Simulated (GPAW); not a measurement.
**CaAlSiH (P3m1): changed settings of a GW run in GPAW**

A base run on CaAlSiH (P3m1), then changed inputs.

Method: LDA and many-body steps on it, plane waves, in GPAW 26.7.0.

### 1. The starting structure

Symmetry: P3m1, No. 156, trigonal system. Conventional cell: a = 4.143 Å, b = 4.143 Å, c = 4.698 Å, α = 90.00°, β = 90.00°, γ = 120.00°. Nearest to Ca lie 3 H at 2.42 Å and 3 Si at 3.14 Å. Nearest to Al lie 1 H at 1.75 Å and 3 Si at 2.45 Å. Nearest to Si lie 3 Al at 2.45 Å and 3 Ca at 3.14 Å. Nearest to H lie 1 Al at 1.75 Å and 3 Ca at 2.42 Å. Farther neighbours are not listed.

Coordinates:

```cif
data_structure
_symmetry_space_group_name_H-M 'P3m1'
_symmetry_Int_Tables_number 156
_cell_length_a 4.1433
_cell_length_b 4.1433
_cell_length_c 4.6982
_cell_angle_alpha 90.000
_cell_angle_beta 90.000
_cell_angle_gamma 120.000
_cell_volume 69.85
loop_
_atom_site_label
_atom_site_type_symbol
_atom_site_symmetry_multiplicity
_atom_site_Wyckoff_symbol
_atom_site_fract_x
_atom_site_fract_y
_atom_site_fract_z
_atom_site_occupancy
Ca1 Ca 1 a 0.00000 0.00000 0.99992 1
Al1 Al 1 c 0.66667 0.33333 0.45711 1
Si1 Si 1 b 0.33333 0.66667 0.56589 1
H1 H 1 c 0.66667 0.33333 0.08377 1
```

The cell and positions are those that the Materials Project relaxed with its own functionals (PBE, PBE+U or r2SCAN), kept fixed.

### 2. Base

This step: GPAW 26.7.0; G0W0 on LDA, plane waves, PAW.

Now the one-shot GW correction: screening in the RPA, then the self-energy of the levels asked for.

Input file run.py:

```python
import json
import numpy as np
from gpaw.mpi import world
from gpaw.response.g0w0 import G0W0

gw = G0W0('full.gpw',
    filename='gw',
    kpts=[0, 1, 2],
    bands=(7, 11),
    ecut=39,
    nbands=38,
    integrate_gamma='WS',
    ppa=True)
gw.calculate()
res = {mode: {k: v for k, v in r.items() if k != 'sigma_eskwn'}
       for mode, r in gw.all_results.items()}

if world.rank == 0:
    with open('result.json', 'w') as f:
        json.dump(res, f, default=lambda x: x.tolist())
```

The run is started by

```bash
> mpirun -n 4 gpaw python run.py
```

Numbers of over 12 decimals in the logs are rounded to 6 here.

What it wrote:

```text
Using integrator: PointIntegrator
FrequencyGridDescriptor(from 0.000+0.000j to 0.000+27.211j eV, 2 points)
Nonperiodic BCs:  [False False False]
Using integrator: PointIntegrator
FrequencyGridDescriptor(from 0.000+0.000j to 0.000+27.211j eV, 2 points)
Nonperiodic BCs:  [False False False]
  ___  _ _ _
 |   || | | |
 | | || | | |
 |__ ||_____|
 |___|

BZ k-points: Symmetries present (total): 6

  [... matrices ...]
18 k-points: 3 x 3 x 2 Monkhorst-Pack grid + [0.000000,0.000000,1/4]
6 k-points in the irreducible part of the Brillouin zone
       k-points in crystal coordinates                weights
   0:     0.00000000    0.00000000    0.00000000          1/18
   1:     0.00000000    0.00000000    0.50000000          1/18
   2:     0.33333333    0.00000000    0.00000000          6/18
   3:     0.33333333    0.00000000    0.50000000          6/18
   4:     0.33333333    0.33333333    0.00000000          2/18
   5:     0.33333333    0.33333333    0.50000000          2/18

Distributing spins, k-points and bands (1 x 3 x 4) over 4 processes
Number of blocks: 1

Quasi particle states:
k-points (IBZ indices): [0, 1, 2]
Band range: (7, 11)
  [... matrices ...]
Computational parameters:
Plane wave cut-off: 39 eV
Number of bands: 38
Coulomb cutoff: None
Broadening: 0.1 eV

fxc modes: GW
Kernel: RPA
Using Godby-Needs plasmon-pole approximation:
  Fitting energy: i*E0, E0 = 1.000 Hartree
Summing all q:

Calculating screened Coulomb potential
No Coulomb truncation
FrequencyGridDescriptor(from 0.000+0.000j to 0.000+27.211j eV, 2 points)
Removing empty qpoint cache files...

Calculating chi0 body with:
    Ground state adapter containing:
    Number of spins: 1
    Number of kpoints: 18
    Number of irreducible kpoints: 6
    Number of completely occupied states: 9
    Number of partially occupied states: 9
    Occupied states memory: 2.1357421875 M / cpu

    Linear response parametrization:
    q_c: [0.0, 0.0, 0.0]
    Number of frequency points: 2
    Planewave cutoff: 39.0
    Number of bands: 38
    Number of planewaves: 41
    Broadening (eta): 1e-06
    comm.size: 4
    kncomm.size: 4
    blockcomm.size: 1

    Memory estimate of potentially large arrays:
        chi0_wGG: 0.051300 M / cpu
Integrating chi0 body.

Symmetries of q_c:
    Direct symmetries (Uq -> q): 6
    Indirect symmetries (TUq -> q): 6
In total 12 allowed symmetries.

  [... matrices ...]
6 groups of equivalent kpoints. 66.666667% reduction.

Integral kind: response function
Integrating chi0 head and wings.

Symmetries of q_c:
    Direct symmetries (Uq -> q): 6
    Indirect symmetries (TUq -> q): 6
In total 12 allowed symmetries.

  [... matrices ...]
6 groups of equivalent kpoints. 66.666667% reduction.

Integral kind: response function wings

Calculating chi0 body with:
    Ground state adapter containing:
    Number of spins: 1
    Number of kpoints: 18
    Number of irreducible kpoints: 6
    Number of completely occupied states: 9
    Number of partially occupied states: 9
    Occupied states memory: 2.1357421875 M / cpu

[... the further q-points ...]

Results:
f:      Occupation numbers
eps:     KS-eigenvalues [eV]
vxc:     KS vxc [eV]
exx:     Exact exchange [eV]
sigma:   Self-energies [eV]
dsigma:  Self-energy derivatives
Z:       Renormalization factors
qp:      QP-energies [eV]

k-point 0 (0): (0.000, 0.000, 0.000)                GW
band       f     eps     vxc     exx   sigma  dsigma       Z      qp
                                                                   GW
   7   1.000   4.304 -12.286 -13.532   1.756  -0.295   0.772   4.697
   8   1.000   4.304 -12.286 -13.532   1.756  -0.295   0.772   4.697
   9   0.000   6.671 -11.703  -6.899  -3.607  -0.283   0.779   7.604
  10   0.000   7.769 -11.337  -6.426  -3.685  -0.286   0.778   8.723

k-point 1 (1): (0.000, 0.000, 0.500)                GW
band       f     eps     vxc     exx   sigma  dsigma       Z      qp
                                                                   GW
   7   1.000   4.770 -12.549 -13.874   1.800  -0.294   0.773   5.138
   8   1.000   5.264 -11.646 -12.657   1.387  -0.283   0.779   5.557
[...]
k-point 2 (2): (0.333, 0.000, 0.000)                GW
band       f     eps     vxc     exx   sigma  dsigma       Z      qp
                                                                   GW
[...]
8   1.000   3.955 -11.126 -12.137   1.417  -0.300   0.769   4.267
   9   0.000   5.856 -10.992  -6.589  -3.331  -0.278   0.783   6.695
  10   0.000   7.249 -11.548  -6.667  -3.638  -0.279   0.782   8.222
```

Wall time 8.2 s (4 MPI ranks of Arm Neoverse V1, shared host); peak memory 1.2 GiB; 33 s of CPU time.

This step gave:

```yaml
g0w0_gap_on_the_points_computed: 1.139 eV
least_direct_g0w0_gap_on_the_computed_points: 2.281 eV
z_at_the_valence_top: 0.7791
z_at_the_conduction_bottom: 0.7827
starting_gap_on_the_mesh: 0.5925 eV
k_of_the_valence_top: 0, 0, 0.5
k_of_the_conduction_bottom: 0.3333, 0, 0
```

The gap on the mesh goes from 0.59 eV to 1.14 eV, a correction of +0.55 eV.

### 3. Treatment of q = 0

run.py, as its differences from that of step 2:

```diff
@@ -9,5 +9,5 @@
     bands=(7, 11),
-    ecut=39,
-    nbands=38,
-    integrate_gamma='WS',
+    ecut=52,
+    nbands=59,
+    integrate_gamma='sphere',
     ppa=True)
```

The run is started by

```bash
> mpirun -n 4 gpaw python run.py
```

What it wrote:

```text
Using integrator: PointIntegrator
FrequencyGridDescriptor(from 0.000+0.000j to 0.000+27.211j eV, 2 points)
Nonperiodic BCs:  [False False False]
Using integrator: PointIntegrator
FrequencyGridDescriptor(from 0.000+0.000j to 0.000+27.211j eV, 2 points)
Nonperiodic BCs:  [False False False]
  ___  _ _ _
 |   || | | |
 | | || | | |
 |__ ||_____|
 |___|

BZ k-points: Symmetries present (total): 6

  [... matrices ...]
18 k-points: 3 x 3 x 2 Monkhorst-Pack grid + [0.000000,0.000000,1/4]
6 k-points in the irreducible part of the Brillouin zone
       k-points in crystal coordinates                weights
   0:     0.00000000    0.00000000    0.00000000          1/18
   1:     0.00000000    0.00000000    0.50000000          1/18
   2:     0.33333333    0.00000000    0.00000000          6/18
   3:     0.33333333    0.00000000    0.50000000          6/18
   4:     0.33333333    0.33333333    0.00000000          2/18
   5:     0.33333333    0.33333333    0.50000000          2/18

Distributing spins, k-points and bands (1 x 3 x 4) over 4 processes
Number of blocks: 1

Quasi particle states:
k-points (IBZ indices): [0, 1, 2]
Band range: (7, 11)
  [... matrices ...]
Computational parameters:
Plane wave cut-off: 52 eV
Number of bands: 59
Coulomb cutoff: None
Broadening: 0.1 eV

fxc modes: GW
Kernel: RPA
Using Godby-Needs plasmon-pole approximation:
  Fitting energy: i*E0, E0 = 1.000 Hartree
Summing all q:

Calculating screened Coulomb potential
No Coulomb truncation
FrequencyGridDescriptor(from 0.000+0.000j to 0.000+27.211j eV, 2 points)
Removing empty qpoint cache files...

Calculating chi0 body with:
    Ground state adapter containing:
    Number of spins: 1
    Number of kpoints: 18
    Number of irreducible kpoints: 6
    Number of completely occupied states: 9
[...]
Memory estimate of potentially large arrays:
        chi0_wGG: 0.106232 M / cpu
Integrating chi0 body.

Symmetries of q_c:
    Direct symmetries (Uq -> q): 6
    Indirect symmetries (TUq -> q): 6
In total 12 allowed symmetries.

  [... matrices ...]
6 groups of equivalent kpoints. 66.666667% reduction.

Integral kind: response function
Integrating chi0 head and wings.

Symmetries of q_c:
    Direct symmetries (Uq -> q): 6
    Indirect symmetries (TUq -> q): 6
In total 12 allowed symmetries.

  [... matrices ...]
6 groups of equivalent kpoints. 66.666667% reduction.

Integral kind: response function wings

Calculating chi0 body with:
    Ground state adapter containing:
    Number of spins: 1
    Number of kpoints: 18
    Number of irreducible kpoints: 6
    Number of completely occupied states: 9
    Number of partially occupied states: 9
    Occupied states memory: 2.1357421875 M / cpu

[... the further q-points ...]

Results:
f:      Occupation numbers
eps:     KS-eigenvalues [eV]
vxc:     KS vxc [eV]
exx:     Exact exchange [eV]
sigma:   Self-energies [eV]
dsigma:  Self-energy derivatives
Z:       Renormalization factors
qp:      QP-energies [eV]

k-point 0 (0): (0.000, 0.000, 0.000)                GW
band       f     eps     vxc     exx   sigma  dsigma       Z      qp
                                                                   GW
   7   1.000   4.304 -12.286 -13.532   1.375  -0.296   0.772   4.404
   8   1.000   4.304 -12.286 -13.532   1.375  -0.296   0.772   4.404
   9   0.000   6.671 -11.703  -6.899  -3.845  -0.283   0.780   7.419
[...]
k-point 1 (1): (0.000, 0.000, 0.500)                GW
band       f     eps     vxc     exx   sigma  dsigma       Z      qp
                                                                   GW
[...]
k-point 2 (2): (0.333, 0.000, 0.000)                GW
band       f     eps     vxc     exx   sigma  dsigma       Z      qp
                                                                   GW
[...]
9   0.000   5.856 -10.992  -6.589  -3.560  -0.276   0.783   6.517
  10   0.000   7.249 -11.548  -6.667  -3.890  -0.277   0.783   8.025
```

It took 10 s on 4 MPI ranks; peak memory 1.2 GiB; 40 s of CPU time.

This step gave:

- G0W0 gap on the points computed: 1.193 eV
- least direct G0W0 gap on the computed points: 2.330 eV
- Z at the valence top: 0.7779
- Z at the conduction bottom: 0.7835
- starting gap on the mesh: 0.5925 eV
- k of the valence top: 0, 0, 0.5
- k of the conduction bottom: 0.3333, 0, 0

Against G0W0 in GPAW (3×3×2 mesh, 38 bands, screening to 39 eV, Godby-Needs plasmon pole), the gap moves by +0.055 eV.

### 4. Correction for sheets without truncation

run.py, as its differences from that of step 3:

```diff
@@ -12,3 +12,4 @@
     integrate_gamma='sphere',
-    ppa=True)
+    ppa=True,
+    q0_correction=True)
 gw.calculate()
```

The run is started by

```bash
> mpirun -n 4 gpaw python run.py
```

What it wrote:

```text
Using integrator: PointIntegrator
FrequencyGridDescriptor(from 0.000+0.000j to 0.000+27.211j eV, 2 points)
Nonperiodic BCs:  [False False False]
Using integrator: PointIntegrator
FrequencyGridDescriptor(from 0.000+0.000j to 0.000+27.211j eV, 2 points)
Nonperiodic BCs:  [False False False]

--- the script ended with ---
AssertionError
```

Elapsed: 13 s, on 4 MPI ranks; peak memory 0.56 GiB.

The run stopped with an error after 13 s.

The fault put into this input: correction for sheets without truncation.

### 5. Side by side

Times are wall times on 4 MPI ranks of Arm Neoverse V1, shared host, good to a factor of about two.

```tsv
run	mesh	bands	screening cutoff (eV)	DFT gap (eV)	gap on the mesh (eV)	direct (eV)	time
base	3×3×2	38	39	0.593	1.139	2.281	8.2 s
treatment of q = 0	3×3×2	59	52	0.593	1.193	2.330	10 s
```

### 6. Outcome

```yaml
base: 1.139 eV
treatment_of_q_0: 1.193 eV
known_limits: not at the basis limit; coarse k mesh
```

What this shows: Treatment of q = 0: +0.055 eV against base (keys changed: ecut_chi, nbands and integrate_gamma; the shift is their joint effect). Bands and cutoff are finite, so the gap is not at the basis limit. The miss can reach some tenths of an eV and take either sign; the mesh is an error of its own. These stock PAW sets were not made for GW. In the G0W0 runs levels were corrected at 3 k points alone, so a gap called «on the mesh» is the least over those, and an edge elsewhere would be missed. A denser mesh or path gives a starting gap of 0.26 eV: the GW mesh misses a band edge, so its gaps are not the fundamental one. The 3×3×2 mesh is coarse for this cell, which bears on the long-range parts of exchange and screening.

[Paths, hosts, dates, memory and timing lines, banners, echoed tables and standing remarks are left out of the program output.]

[Logs are printed without paths, hosts, clocks, repeated set-up lines and the standing remarks that a program may print on its own settings, such as how far it seeks lower states.]

[Runs of the session that timed out or met a known fault of the program may be left out.]

[Hosts, paths, dates, database ids (printed as entryN), source tags and the programs' standing remarks are cut or masked in the printed files.]
